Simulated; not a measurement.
# LuBi at 100 K: zero-point energy, heat capacity and entropy from a 2×2×2 phonon mesh

A phonon calculation in a small supercell gives exact frequencies at only a few wave vectors. For rocksalt LuBi, a supercell of eight primitive cells gives the zone centre Γ and the zone-boundary points L and X. Anyone who needs a heat capacity for a cooling estimate, or a vibrational free energy for comparing phases, will ask whether these points suffice at 100 K or whether a dense mesh is needed.

## From the zone integral to a weighted sum

In the harmonic approximation each phonon mode is an independent oscillator. With $x=\hbar\omega/k_BT$, its partition function gives three contributions:

$$\varepsilon_0=\tfrac12\hbar\omega,\qquad \frac{c}{k_B}=\frac{x^2e^x}{(e^x-1)^2},\qquad \frac{s}{k_B}=\frac{x}{e^x-1}-\ln\left(1-e^{-x}\right).$$

The crystal's value is the average of these functions over the Brillouin zone. The second approximation replaces that integral by a sum over a mesh, in which each symmetry-distinct point is weighted by the number $w_q$ of points in its star. For a function $f$ of the frequency, the value per atom is

$$F=\frac{1}{8n}\sum_q w_q\sum_{j} f(\omega_{qj}),$$

where $n$ is the number of atoms in the primitive cell and $j$ runs over the modes.

The three acoustic modes at Γ have zero frequency, yet they stand for the whole small region around the zone centre. They add nothing to the zero-point energy. As $x\to0$, each adds $k_B$ to the heat capacity, while its entropy diverges as $1-\ln x$ and has to be left out.

## Frequencies and mode sums

| quantity | symbol | value | unit | origin |
| --- | --- | --- | --- | --- |
| temperature | $T$ | 100 | K | chosen condition |
| atoms in the cell | $n$ | 2 | – | from the cell |

Constants: 0.12398 meV per cm⁻¹; $R$ = 8.3145 J/(mol K).

The frequencies come from linear response. The calculation finds no gap, so free carriers screen the macroscopic field and the three optical modes at Γ stay degenerate.

The runs behind the computed values (settings):

| task | program | k mesh | q mesh or supercell | cutoff | occupations | volume an atom (Å³) | gap on the mesh (eV) |
| --- | --- | --- | --- | --- | --- | --- | --- |
| phonons by linear response | unnamed code | 16×16×16 | 4×4×4 | 420 eV | methfessel-paxton 0.2 eV | 28.861 | none |

Computed frequencies (cm⁻¹) at the irreducible points of the 2×2×2 mesh; q in units of the reciprocal lattice vectors; no macroscopic field at q = 0, where the three acoustic modes are set to zero (computed: unnamed code, DFT PBEsol, scalar-relativistic, plane waves, PAW; PAW set soft_1):

| q | points in the star | mode 1 | mode 2 | mode 3 | mode 4 | mode 5 | mode 6 |
| --- | --- | --- | --- | --- | --- | --- | --- |
| (0, 0, 0) | 1 | 0 | 0 | 0 | 120.0 | 120.0 | 120.0 |
| (0, 0, 0.5) | 4 | 81.48 | 81.48 | 90.10 | 90.10 | 104.2 | 120.1 |
| (0, 0.5, 0.5) | 3 | 37.08 | 37.85 | 37.85 | 116.0 | 116.0 | 128.7 |

The second row is L and the third is X. For each non-zero frequency, $x=1.4388\,\tilde\nu/T$, with $\tilde\nu$ in cm⁻¹ and $T$ in kelvin. An optical mode at Γ, for example, has $x\approx1.7$ and adds about $0.8\,k_B$ to the heat capacity and $0.6\,k_B$ to the entropy. The sums were formed before the frequencies were rounded, so a last digit may differ.

Sums over the modes of non-zero frequency at each point, with x = 1.4388 ν̃/T (arithmetic):

| points in the star | Σ ν̃ (cm⁻¹) | Σ C/k_B | Σ S/k_B |
| --- | --- | --- | --- |
| 1 | 359.9 | 2.354 | 1.709 |
| 4 | 567.4 | 5.144 | 4.661 |
| 3 | 473.5 | 5.279 | 6.588 |

## The four results

**Zero-point energy per atom.** The wavenumber sums are converted to energy and halved:

$$Z=\frac{0.12398\ \text{meV}}{2}\times\frac{1\times359.9+4\times567.4+3\times473.5}{8\times2}=15.69\ \text{meV}.$$

**Heat capacity without the zero-frequency modes**, per mole of atoms:

$$C'=8.3145\times\frac{1\times2.354+4\times5.144+3\times5.279}{8\times2}=20.15\ \text{J/(mol K)}.$$

**Heat capacity with these modes counted as classical:**

$$C_V=20.15+\frac{3\times8.3145}{8\times2}=21.71\ \text{J/(mol K)}.$$

**Entropy.** The supercell has $24n=48$ modes, of which 45 are summed. The factor $48/45$ gives the three missing modes the average entropy of the others:

$$S=8.3145\times\frac{1\times1.709+4\times4.661+3\times6.588}{8\times2}\times\frac{48}{45}=22.24\ \text{J/(mol K)}.$$

## Against a dense mesh

The reference is also computed and harmonic, at the same level of theory. Its dense mesh is interpolated from a 4×4×4 mesh, so the comparison tests the sampling alone.

| quantity | by hand | reference | unit | hand value less reference |
| --- | --- | --- | --- | --- |
| zero-point energy, against the sum over a dense mesh interpolated from the 4×4×4 mesh | 15.69 | 16.33 (a) | meV | −0.64 (−3.9 %) |
| heat capacity without the zero-frequency modes, against the sum over a dense mesh interpolated from the 4×4×4 mesh | 20.15 | 21.62 (a) | J/(mol K) | −1.5 (−6.8 %) |
| heat capacity with them, against the sum over a dense mesh interpolated from the 4×4×4 mesh | 21.71 | 21.62 (a) | J/(mol K) | +0.090 (+0.4 %) |
| entropy, against the sum over a dense mesh interpolated from the 4×4×4 mesh | 22.24 | 22.88 (a) | J/(mol K) | −0.64 (−2.8 %) |

(a) Full calculation: unnamed code, DFT PBEsol, scalar-relativistic, plane waves, PAW; PAW set soft_1.

**The heat capacity** is good to 0.4 % once the zero-frequency modes are counted, and there is a reason for this. For small $x$,

$$\frac{c}{k_B}=1-\frac{x^2}{12}+\frac{x^4}{240}-\dots$$

Here $x$ never exceeds about 1.9, so the quadratic term is the main correction. It needs only the average of $\omega^2$. At each $q$ the sum of $\omega^2$ over the modes is the trace of the dynamical matrix,

$$\sum_j\omega_{qj}^2=\sum_{\kappa\alpha}\frac{1}{M_\kappa}\sum_{\mathbf R}\Phi_{\kappa\alpha,\kappa\alpha}(\mathbf R)\,e^{i\mathbf q\cdot\mathbf R},$$

where $\Phi$ are the force constants between atoms of the same kind $\kappa$, separated by a lattice vector $\mathbf R$, for displacements along $\alpha$. Averaging over the mesh removes every term except $\mathbf R=0$ and the translations of the supercell. The mesh average of $\omega^2$ is therefore exact, apart from forces that reach across the supercell, provided the acoustic modes at Γ are kept with their zeros. Dropping them loses one mode in sixteen, which explains the large miss of $C'$. Forces of longer reach do count a little in LuBi: the average of $\omega^2$ is slightly higher on the 4×4×4 mesh than on the 2×2×2 mesh. The small mesh therefore makes $C_V$ slightly too high, in agreement with the sign of the difference in the table.

**The zero-point energy** has no such protection, because it needs the average of $\omega$ itself. The region around Γ enters with zero acoustic frequency, which makes the estimate too low. Judged from the acoustic frequencies at L and X, the true mean in that region is roughly 40 cm⁻¹. Every 10 cm⁻¹ given to the three modes adds about 0.12 meV per atom, so this cause lowers $Z$ by about 0.5 meV. That this comes close to the whole miss depends on a cancellation. On the 4×4×4 mesh, the frequencies around X are on average higher than at X itself, and those around L are lower than at L itself. The small mesh thus makes $Z$ too low through X and too high through L. Each of these errors is about as large as the one at Γ, and they largely cancel. The slightly low average of $\omega^2$ also goes with a low $Z$, but it is the same sampling error seen in another average, not a further term to be added.

**The entropy** is also too low, since long acoustic waves carry more entropy than the average mode. At 40 cm⁻¹ a mode has about $1.6\,k_B$, whereas the factor $48/45$ grants it about $0.9\,k_B$. That alone would lower $S$ by about 1 J/(mol K), more than the actual miss, so an error of opposite sign must offset part of it. The full calculation shows such an error at X: its three soft modes, at 37 to 38 cm⁻¹, represent a large part of the zone, where the three lowest frequencies are higher on average. At L it is the other way round: the three lowest frequencies there are higher than in the part of the zone that L represents. This lowers $S$ and takes back most of what X adds.

The small mesh thus gives the heat capacity at 100 K to better than 1 %, and the zero-point energy and entropy to 3–4 %. The last two figures are what remains in LuBi after errors at Γ, L and X have partly cancelled, so they are no bound for another crystal. The good heat capacity does not carry over to low temperature. At about 5 K the mesh modes of non-zero frequency are frozen out, and the three classical modes leave a constant of about 1.6 J/(mol K) where the true lattice heat capacity falls as $T^3$.

## Using the numbers

For the heat to be removed when a LuBi sample is cooled near 100 K, $C_V$ from the small mesh is sufficient. An error in the frequencies themselves can matter more; the calculation leaves out spin–orbit coupling, for instance, in a compound of a heavy element. If all frequencies were wrong by 5 %, taken here as an example, $C_V$ would shift by about 1 %. A calorimeter also measures at constant pressure, which adds a small contribution from thermal expansion.

The same 5 % would change $Z$ by 5 %. Since $S$ depends only on $\omega/T$, raising all frequencies by 5 % acts like lowering the temperature by 5 %, and $S$ falls by about 1 J/(mol K). For an absolute entropy, the mesh error is smaller than the effect of such an error in the frequencies.

A comparison of phases is more demanding. The misses in $Z$ and in $TS$ are each about 0.6 to 0.7 meV per atom. They enter the free energy with opposite signs, but the thermal energy enters as well and has a sampling error of its own, so their cancellation cannot be relied on. Nor need the errors be the same in another structure. A free-energy difference of 10 meV per atom can bear errors of this size, but one of 1 meV cannot safely do so. That case calls for a denser mesh. A shifted mesh of the same size would avoid the zero-frequency modes at Γ, but it would still sample the rest of the zone coarsely, and it has not been tested here.

Wall times in the study that this comes from, which may hold more runs than are used here (PBEsol, LuBi, 2 atoms, cutoff 420 eV), all on 1 × NVIDIA GB200 (shared by up to 2 runs) with 16 threads of Arm Neoverse V2, shared host:

| run | k-mesh | q-mesh | dense mesh | wall time |
| --- | --- | --- | --- | --- |
| cell relaxation | 8×8×8 | – | – | 3.4 s |
| DFPT phonons and electron-phonon coupling | 16×16×16 | 4×4×4 | 28×28×28 | 49 s |

[Starting structures of one or more of these runs were taken from the Materials Project.]
